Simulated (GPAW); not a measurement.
Two runs on CdSe (F-43m).

```cif
data_structure
_symmetry_space_group_name_H-M 'P 1'
_symmetry_Int_Tables_number 1
_cell_length_a 4.3420
_cell_length_b 4.3420
_cell_length_c 4.3420
_cell_angle_alpha 60.000
_cell_angle_beta 60.000
_cell_angle_gamma 60.000
_cell_volume 57.88
loop_
_atom_site_label
_atom_site_type_symbol
_atom_site_fract_x
_atom_site_fract_y
_atom_site_fract_z
_atom_site_occupancy
Cd1 Cd 0.00000 0.00000 0.00000 1
Se2 Se 0.75000 0.75000 0.75000 1
```

The cell and positions are those that the Materials Project relaxed with its own functionals (PBE, PBE+U or r2SCAN), kept fixed.

The first (GPAW, G0W0 on PBE, PAW, 4×4×4 mesh, 317 bands, screening to 180 eV, Godby-Needs plasmon pole) moved the gap on the mesh from 0.54 eV to 1.30 eV.

What gap does the second give (GPAW, one-shot Hartree-Fock on PBE, PAW, 4×4×4 mesh, static)?

6.71 eV, that is +5.41 eV from the first. Without screening, exchange opens the gap far too much.

The 4×4×4 mesh is coarse for this cell, which bears on the long-range parts of exchange and screening.

Wall times in the study that this comes from, which may hold more runs than are used here (GPAW, CdSe, 2 atoms, cutoff 450 eV), all on 8 MPI ranks of AMD EPYC 9R45 (Zen 5), shared host:

| run | level | k-mesh | bands | screening cutoff | frequencies | wall time |
| --- | --- | --- | --- | --- | --- | --- |
| SCF | PBE | 6×6×6 | – | – | – | 3.9 s |
| states at fixed density | PBE | 4×4×4 | 692 | – | – | 4.9 s |
| G0W0 | PBE | 4×4×4 | 317 | 180 eV | plasmon pole | 72 s |
| hybrid levels | Hartree-Fock on PBE | 4×4×4 | – | – | – | 2.9 s |

Each time is that of one step. Some steps read the files of earlier runs, which need not all be listed here.

[Paths, hosts, dates, memory and timing lines, banners, echoed tables and standing remarks are left out of the program output.]

[Logs are printed without paths, hosts, clocks, repeated set-up lines and the standing remarks that a program may print on its own settings, such as how far it seeks lower states.]

[Runs of the session that timed out or met a known fault of the program may be left out.]

[Hosts, paths, dates, database ids (printed as entryN), source tags and the programs' standing remarks are cut or masked in the printed files.]
